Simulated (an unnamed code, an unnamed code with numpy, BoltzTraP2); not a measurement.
# Carriers in ZnGaAsSe, part 2 of 3

Wanted: the gap, valleys, effective masses and constant-relaxation-time transport of ZnGaAsSe.

unnamed code; DFT PBEsol+D3(BJ), scalar-relativistic, plane waves, PAW.

So far, gap on the ground-state mesh (eV): step 2 (a first look on a coarse mesh) 0.454; step 3 (relaxation) 0.910; step 4 (tight relaxation) 0.910. The relaxed cell has a = 3.949, c = 19.430 Å (conventional setting).

### Step 5. Bands over the whole zone

Transport needs the bands over the whole zone. They are solved at fixed density on 18×18×18 points, with empty bands.

The input, input.yaml:

```yaml
crystal:
  lattice:
    - [1.9746630005, 1.1400723774, 6.4767236406]
    - [-1.9746630005, 1.1400723774, 6.4767236406]
    - [0.0, -2.2801442672, 6.4767237264]
  atoms:
    - { symbol: Zn, position: [0.9981185477, 0.9981185477, 0.9981185477] }
    - { symbol: Ga, position: [0.5014649277, 0.5014649277, 0.5014649277] }
    - { symbol: As, position: [0.8747969016, 0.8747969016, 0.8747969016] }
    - { symbol: Se, position: [0.375618623, 0.375618623, 0.375618623] }
kpoints:
  mp_grid: { grid: [12, 12, 12] }
  band_path:
    path:
      - [[0.0, 0.0, 0.0], [-0.5, -0.5, -0.5], [-0.5, -0.18732345, -0.81267655]]
      - [[-0.18732345, 0.18732345, -0.5], [0.0, 0.0, -0.5], [0.0, 0.0, 0.0], [0.0, 0.34366173, -0.34366173]]
      - [[-0.34366173, 0.0, -0.65633827], [-0.5, 0.0, -0.5], [0.0, 0.0, 0.0]]
    npoints: 8
hamiltonian:
  xc: pbesol
  dispersion: d3bj
scf:
  occupations: { method: gaussian, width: 0.01 }
  n_extra_bands: 10
output:
  eigenvalues: true
  boltztrap: { nscf_kmesh: [18, 18, 18] }
checkpoint:
  read: start.run
  write: ck
  compress: false
  write_wavefunctions: false
  write_every: 100000
```

The run is started by

```console
$ dft run input.yaml --threads 2 --pin off --max-ram 5120MiB --backend cpu --events-out ev --progress --plain --runs-dir out
```

Numbers of over 12 decimals in the logs are rounded to 6 here.

Output:

```text
Warning: checkpoint.read: basis.xc_grid differs: saved 2, current 1 (points along each axis for each point of the dense box; where the key is left out runs that use forces, runs that use the stress, dielectric runs by a finite field, finite-displacement phonons, runs of phonons.displacement_patterns under a GGA or a meta-GGA, phonons by method: dfpt, dielectric runs by the response, runs on support functions, runs on [...]
[...]
Crystal: 4 atoms, lattice volume = 87.485 Å³
Basis set: ecut = 420 eV, 1731 PW (Γ), FFT grids on a1−a3, a2−a3, a3
Bands: 38, of which v1, the nominal top of the filled ones, is band 28 counted from 1 (27 counted from 0)
Symmetry: 6 space group operations
[...]
k-points: 189 of 1728 (time reversal used)
[...]
SCF iter   3: F=-17264.423634 eV  HF=-17264.423634 eV  |F-HF|=1.46e-10  |Δ(HF+E_count)|=  2.66e-10  Δρ=2.42e-7  dr2=2.33e-11  ethr=1.00e-12  ⟨swp⟩=1.2  Hψ=20393  notcnv=0
SCF 1 converged in 3 iterations: F = -17264.423634 eV  dr2 = 2.33e-11
[...]
NSCF: frozen V_eff on 59 k-points
[...]
SCF converged after 3 iterations
Free energy (F): -17264.423634 eV
[...]
Internal energy: -17264.423634 eV  (E = F + TS)
E sigma→0 (E₀):  -17264.423634 eV
Fermi energy:    8.418034 eV
[...]
--- Band table (eV; the first three rows and the last of 189) ---
  k-point 0: bands = [... 24 lower, 6.6472, 7.8191, 7.9629, 7.9629, 8.8731, 9.6016, 12.3545, 12.3545, ... 6 higher]
  k-point 1: bands = [... 24 lower, 6.5630, 7.0376, 7.7103, 7.7869, 9.6233, 10.1267, 12.2078, 12.6239, ... 6 higher]
  k-point 2: bands = [... 24 lower, 5.8093, 6.3512, 7.3758, 7.3872, 10.4208, 10.8095, 12.0313, 13.0366, ... 6 higher]
  k-point 188: bands = [... 24 lower, 6.8385, 6.8385, 7.6254, 7.6254, 9.6300, 10.3937, 12.7651, 12.7651, ... 6 higher]
```

Run time: 29 s. Hardware: 2 threads of AMD EPYC 9R45, shared host; peak memory 1.1 GiB; 57 s of CPU time.

Electronic bands along the path, in eV, zero at the Fermi level of the run; v1 is the highest filled band, c1 the lowest empty one:

```csv
point,v4,v3,v2,v1,c1,c2,c3,c4
Γ,-1.77,-0.60,-0.46,-0.46,0.46,1.18,3.94,3.94
halfway,-1.69,-1.69,-0.61,-0.61,1.11,1.70,4.14,4.14
T,-1.58,-1.58,-0.79,-0.79,1.21,1.98,4.35,4.35
halfway,-3.21,-2.80,-2.18,-1.89,2.73,3.20,3.50,3.90
H2,-4.21,-4.04,-3.08,-2.04,2.13,2.91,5.01,5.35
jump to H0,-4.21,-4.04,-3.08,-2.04,2.13,2.91,5.01,5.35
halfway,-4.23,-3.82,-3.04,-2.41,3.25,3.99,4.06,4.62
L,-4.01,-3.10,-2.73,-2.26,1.88,2.75,3.86,5.10
halfway,-3.74,-2.32,-1.52,-1.50,2.25,2.70,3.51,5.19
Γ,-1.77,-0.60,-0.46,-0.46,0.46,1.18,3.94,3.94
halfway,-4.10,-2.99,-2.46,-1.06,2.59,3.69,4.34,4.45
S0,-4.39,-3.92,-3.14,-2.07,2.09,3.58,4.21,5.45
jump to S2,-4.39,-3.92,-3.14,-2.07,2.09,3.58,4.21,5.45
halfway,-3.84,-3.23,-2.72,-1.66,1.52,2.47,3.12,4.33
F,-3.36,-3.18,-1.61,-1.43,0.93,1.42,2.13,4.82
halfway,-3.63,-2.56,-1.17,-1.14,1.51,2.34,4.43,4.90
Γ,-1.77,-0.60,-0.46,-0.46,0.46,1.18,3.94,3.94
```

On this path the gap is direct, 0.91 eV, with the valence top at Γ and the conduction bottom at Γ.

### Step 6. Effective masses

The curvature is taken from levels at small steps around each extremum, in 13 directions and at two step lengths.

input.yaml, the sections that differ from step 5:

```yaml
kpoints:
  mp_grid: { grid: [12, 12, 12] }
output:
  eigenvalues: true
  eigenstates:
    kpoints:
      - [0.0, 0.0, 0.0]
      - [0.002514219, -0.002514219, 0.0]
      - [0.001451585, 0.001451585, -0.00290317]
      - [0.008246421, 0.008246421, 0.008246421]
      - [0.002804247, -0.000751396, -0.002052851]
      - [0.000751396, -0.002804247, 0.002052851]
      - [0.007608921, 0.004053279, 0.0058311]
      - [-0.004053279, -0.007608921, -0.0058311]
      [... 151 more points cut here ...]
# crystal, hamiltonian, scf, checkpoint: as in step 5
```

Output:

```text
[...]
Crystal: 4 atoms, lattice volume = 87.485 Å³
Basis set: ecut = 420 eV, 1731 PW (Γ), FFT grids on a1−a3, a2−a3, a3
Bands: 38, of which v1, the nominal top of the filled ones, is band 28 counted from 1 (27 counted from 0)
Symmetry: 6 space group operations
[...]
k-points: 189 of 1728 (time reversal used)
[...]
SCF iter   3: F=-17264.423634 eV  HF=-17264.423634 eV  |F-HF|=1.46e-10  |Δ(HF+E_count)|=  2.66e-10  Δρ=2.42e-7  dr2=2.33e-11  ethr=1.00e-12  ⟨swp⟩=1.2  Hψ=20393  notcnv=0
SCF 1 converged in 3 iterations: F = -17264.423634 eV  dr2 = 2.33e-11
[...]
SCF converged after 3 iterations
Free energy (F): -17264.423634 eV
[...]
Internal energy: -17264.423634 eV  (E = F + TS)
E sigma→0 (E₀):  -17264.423634 eV
Fermi energy:    8.418034 eV
[...]
--- Band table (eV; the first three rows and the last of 189) ---
  k-point 0: bands = [... 24 lower, 6.6472, 7.8191, 7.9629, 7.9629, 8.8731, 9.6016, 12.3545, 12.3545, ... 6 higher]
  k-point 1: bands = [... 24 lower, 6.5630, 7.0376, 7.7103, 7.7869, 9.6233, 10.1267, 12.2078, 12.6239, ... 6 higher]
  k-point 2: bands = [... 24 lower, 5.8093, 6.3512, 7.3758, 7.3872, 10.4208, 10.8095, 12.0313, 13.0366, ... 6 higher]
  k-point 188: bands = [... 24 lower, 6.8385, 6.8385, 7.6254, 7.6254, 9.6300, 10.3937, 12.7651, 12.7651, ... 6 higher]
```

Elapsed: 12 s, on 2 threads; peak memory 0.79 GiB.

This step gave:

| Item | Value |
| --- | --- |
| gap | 0.9102 eV |
| least direct gap at the extrema | 0.9102 eV |

Principal masses from central differences at 0.008 and 0.03 1/Å; none where several bands meet, where no mass tensor could be fitted or where the gap at the point is too small for a parabola. Band extrema:

```csv
band,point,k1,k2,k3,valleys in the zone,degeneracy,E - E_VBM (eV),direct gap there (eV),m1 (m_e),m2 (m_e),m3 (m_e),DOS mass of one valley (m_e),conductivity mass (m_e),non-parabolicity (1/eV)
conduction,Γ,0,0,0,1,1,0.9102,0.9102,0.0566,0.0566,0.0693,0.0606,0.0603,1.1
conduction,F,0,-0.5,-0.5,3,1,1.383,2.357,0.158,0.168,0.613,0.253,0.216,-
valence,Γ,0,0,0,1,2,0,0.9102,-,-,-,-,-,-
```

Cartesian directions of the cell. Directional masses, by row:

```csv
band,point,branch from the edge,offset from the edge (eV),m along 100 (m_e),m along 010 (m_e),m along 001 (m_e),m along 110 (m_e),m along 101 (m_e),m along 011 (m_e),m along 111 (m_e)
conduction,Γ,1,0,0.0566,0.0566,0.0694,0.0566,0.0623,0.0623,0.0603
conduction,F,1,0,0.33,0.191,0.177,0.45,0.189,0.167,0.23
valence,Γ,1,0,0.546,0.546,1.19,0.546,0.786,1.71,0.505
valence,Γ,2,0,0.0503,0.0503,1.19,0.0503,0.0967,0.0907,0.077
```

Band alignment, in eV, zero at the valence-band maximum:

```csv
,energy (eV)
conduction Γ,0.91
conduction F,1.38
valence Γ,0.00
valence Γ,0.00
```

The refined gap is 0.910 eV, within a few meV of the value on the ground-state mesh.

### Step 7. Transport from the interpolated bands

Boltzmann transport with one relaxation time: doping only moves the chemical potential, and τ drops out of the Seebeck and Hall coefficients.

This step: DFT PBEsol+D3(BJ), scalar-relativistic, plane waves, PAW (unnamed code with numpy post-processing).

This step gave:

- hole density-of-states mass at 300 K: 0.938 m_e, all valleys
- electron density-of-states mass at 300 K: 0.0688 m_e, all valleys; rough where light
- gap used: 0.9102 eV

Rigid bands, constant relaxation time; rows that the mesh does not resolve are left out; y agrees with x. Transport, by row, the first 40 of 44 rows:

```csv
T (K),"doping (cm^-3, + holes)",mu - E_VBM (eV),S x (uV/K),S z (uV/K),sigma/tau x (1/(Ω m s)),sigma/tau z (1/(Ω m s)),kappa_e/tau x (W/(m K s)),kappa_e/tau z (W/(m K s)),S² sigma/tau x (W/(m K² s)),S² sigma/tau z (W/(m K² s)),"R_H, B along z (cm³/C)",Lorenz number (1e-8 V²/K²),conductivity mass (m_e),minority/majority carriers,mean S with tau ~ 1/DOS (uV/K)
300,-1.00e21,1.77,-29.4,-25.7,9.62e19,7.81e19,6.97e14,5.72e14,8.29e10,5.18e10,-0.00618,2.42,0.313,4.20e-32,-5.4
300,-3.00e20,1.571,-42.1,-40.9,3.57e19,3.30e19,2.66e14,2.37e14,6.32e10,5.50e10,-0.0204,2.46,0.243,3.10e-28,-4.3
300,-1.00e20,1.444,-49.2,-57.9,1.61e19,1.37e19,1.25e14,1.07e14,3.88e10,4.60e10,-0.064,2.6,0.185,1.30e-25,43.8
300,-3.00e19,1.285,-31.5,-28.6,7.19e18,5.72e18,5.37e13,4.35e13,7.15e9,4.69e9,-0.208,2.5,0.126,2.00e-22,2.3
300,-1.00e19,1.119,-50.9,-48,3.07e18,2.58e18,2.16e13,1.80e13,7.95e9,5.95e9,-0.629,2.34,0.097,3.60e-19,-16.6
300,1.00e17,0.1403,699,701.3,8.25e15,2.30e15,4.80e10,1.52e10,4.03e9,1.13e9,76.2,1.97,0.45,5.30e-13,637.1
300,1.00e18,0.0805,501,503.3,8.25e16,2.30e16,4.80e11,1.52e11,2.07e10,5.83e9,7.6,1.97,0.45,5.20e-15,439.4
300,3.00e18,0.0514,407.1,409.6,2.48e17,6.90e16,1.44e12,4.57e11,4.10e10,1.16e10,2.52,1.97,0.449,5.60e-16,346.2
300,1.00e19,0.0178,306,309,8.26e17,2.30e17,4.82e12,1.54e12,7.74e10,2.20e10,0.742,1.98,0.449,4.60e-17,247.6
300,3.00e19,-0.0173,218,222.8,2.49e18,6.90e17,1.46e13,4.76e12,1.18e11,3.43e10,0.237,2,0.448,4.00e-18,165.4
300,1.00e20,-0.0696,130.7,144.2,8.31e18,2.32e18,5.05e13,1.72e13,1.42e11,4.83e10,0.0638,2.08,0.446,1.60e-19,89.4
300,3.00e20,-0.1471,70.4,99.8,2.32e19,7.70e18,1.56e14,5.91e13,1.15e11,7.68e10,0.0185,2.28,0.468,2.60e-21,34.6
300,1.00e21,-0.2858,40.3,54,6.17e19,3.29e19,4.44e14,2.28e14,1.00e11,9.61e10,0.00547,2.38,0.541,3.70e-24,16.4
600,-1.00e21,1.759,-59.1,-53.2,9.44e19,7.71e19,1.37e15,1.14e15,3.30e11,2.18e11,-0.00614,2.44,0.318,1.30e-16,-7
600,-3.00e20,1.554,-82.6,-79.5,3.52e19,3.16e19,5.43e14,4.54e14,2.40e11,1.99e11,-0.0209,2.52,0.249,2.20e-14,15
600,-1.00e20,1.415,-90.6,-99.2,1.55e19,1.32e19,2.73e14,2.29e14,1.27e11,1.30e11,-0.0662,2.92,0.191,9.70e-13,57.9
600,-3.00e19,1.256,-76.2,-77.2,6.81e18,5.51e18,1.18e14,1.00e14,3.96e10,3.29e10,-0.217,2.92,0.133,7.00e-11,3.1
600,-1.00e19,1.101,-100.9,-97.9,2.91e18,2.43e18,4.08e13,3.41e13,2.96e10,2.33e10,-0.639,2.34,0.103,4.20e-9,-42.4
600,-3.00e18,0.9813,-168.7,-165.9,1.00e18,8.50e17,1.23e13,1.03e13,2.84e10,2.34e10,-2.12,2.04,0.089,1.40e-7,-109
600,-1.00e18,0.9037,-250.3,-247.8,3.50e17,3.00e17,4.07e12,3.41e12,2.19e10,1.84e10,-6.37,1.93,0.0846,1.90e-6,-188.3
600,-1.00e17,0.7745,-442,-439.7,3.59e16,3.08e16,4.09e11,3.41e11,7.01e9,5.95e9,-63.7,1.88,0.0824,2.30e-4,-379
600,1.00e17,0.3421,792,822,7.87e15,2.52e15,1.07e11,5.53e10,4.94e9,1.70e9,64.2,2.45,0.463,2.40e-4,602.9
600,1.00e18,0.2229,595.8,629.5,7.86e16,2.51e16,8.72e11,3.80e11,2.79e10,9.95e9,6.46,1.94,0.464,2.40e-6,533.1
600,3.00e18,0.1656,501.4,535.2,2.36e17,7.54e16,2.61e12,1.14e12,5.92e10,2.16e10,2.15,1.94,0.464,2.60e-7,440
600,1.00e19,0.1019,398.4,432.7,7.84e17,2.52e17,8.71e12,3.79e12,1.24e11,4.71e10,0.641,1.94,0.465,2.30e-8,337.7
600,3.00e19,0.041,305.9,341.3,2.34e18,7.61e17,2.63e13,1.14e13,2.19e11,8.86e10,0.211,1.96,0.466,2.40e-9,246.6
600,1.00e20,-0.0349,209.3,247.8,7.66e18,2.60e18,8.86e13,3.87e13,3.36e11,1.60e11,0.0607,2.01,0.471,1.60e-10,153.1
600,3.00e20,-0.1256,133.4,173.5,2.16e19,8.45e18,2.68e14,1.19e14,3.84e11,2.54e11,0.019,2.12,0.492,9.40e-12,81
600,1.00e21,-0.274,77,99.8,6.04e19,3.24e19,8.08e14,4.27e14,3.58e11,3.23e11,0.00573,2.22,0.552,1.60e-13,39.6
900,-3.00e20,1.526,-119.2,-114.9,3.42e19,2.99e19,8.26e14,6.73e14,4.86e11,3.94e11,-0.0215,2.63,0.258,1.50e-9,38.3
900,-1.00e20,1.371,-132.5,-137.4,1.47e19,1.25e19,4.23e14,3.46e14,2.58e11,2.36e11,-0.0689,3.15,0.202,3.20e-8,41.4
900,-3.00e19,1.207,-133,-135.8,6.16e18,5.09e18,1.82e14,1.55e14,1.09e11,9.38e10,-0.231,3.31,0.146,9.00e-7,-14
900,-1.00e19,1.061,-163.7,-162.5,2.58e18,2.15e18,6.56e13,5.60e13,6.92e10,5.68e10,-0.676,2.84,0.116,1.80e-5,-73
900,-3.00e18,0.9302,-236.9,-234.7,8.73e17,7.36e17,1.97e13,1.67e13,4.90e10,4.05e10,-2.22,2.52,0.102,3.20e-4,-154.8
900,-1.00e18,0.832,-320.4,-318.5,3.04e17,2.57e17,6.99e12,5.73e12,3.12e10,2.61e10,-6.62,2.53,0.0979,0.0034,-241.2
900,-1.00e17,0.6665,-422.2,-456.9,4.18e16,3.45e16,4.61e12,2.29e12,7.45e9,7.20e9,-46.1,10.8,-,0.22,-413.5
900,1.00e17,0.55,117,-140.6,1.82e16,1.12e16,9.00e12,5.13e12,2.50e8,2.21e8,-43.1,54,-,0.22,-523.2
900,1.00e18,0.3907,632,648.9,7.33e16,2.88e16,3.37e12,2.50e12,2.93e10,1.21e10,5.51,5.86,0.484,0.0037,-89.1
900,3.00e18,0.3055,558.1,599.5,2.16e17,8.36e16,4.30e12,2.39e12,6.72e10,3.01e10,2.03,2.37,0.492,4.10e-4,356
900,1.00e19,0.2111,457.2,501.5,7.17e17,2.78e17,1.21e13,5.96e12,1.50e11,7.00e10,0.615,1.95,0.494,3.70e-5,379.6
```

Mean of the diagonal. Table of Seebeck coefficient by p-type doping:

```csv
p-type doping (cm^-3),300 K (μV/K),600 K (μV/K),900 K (μV/K)
1.0e17,700,802,31.2
1.0e18,502,607,638
3.0e18,408,513,572
1.0e19,307,410,472
3.0e19,220,318,379
1.0e20,135,222,280
3.0e20,80.2,147,196
1.0e21,44.9,84.6,118
```

Table of density of states by energy, zero at the valence-band maximum; read off at these points:

```csv
energy (eV),density of states (states/eV/cell)
-1.4,3.12
-1.2,2.69
-1.0,1.95
-0.8,1.28
-0.6,0.972
-0.4,0.812
-0.2,0.391
0.0,0.014
0.2,0
0.4,0
0.6,0
0.8,0
1.0,0.004
1.2,0.00800
1.4,0.0500
1.6,0.217
1.8,0.484
2.0,0.951
2.2,1.47
2.4,1.98
```

The hot, lightly doped rows show conduction by both carriers. Its onset is set by the gap, which a semilocal level does not get right.

Settings: bands on 18×18×18 points, 3242 star functions (5 a point), sums on 120×120×120; no shift of the gap.

The thermal density-of-states mass of electrons, 0.069 mₑ, differs from 0.061 mₑ from the curvature and the valley count: the sum on the mesh is rough for so light a band.

(Part 2 of 3 ends here.)

[Launcher and loader lines and one remark on files are left out of these logs.]

[Logs are printed without paths, hosts, clocks, repeated set-up lines and the standing remarks that a program may print on its own settings, such as how far it seeks lower states.]

[Hosts, paths, dates, database ids (printed as entryN), source tags and the programs' standing remarks are cut or masked in the printed files.]
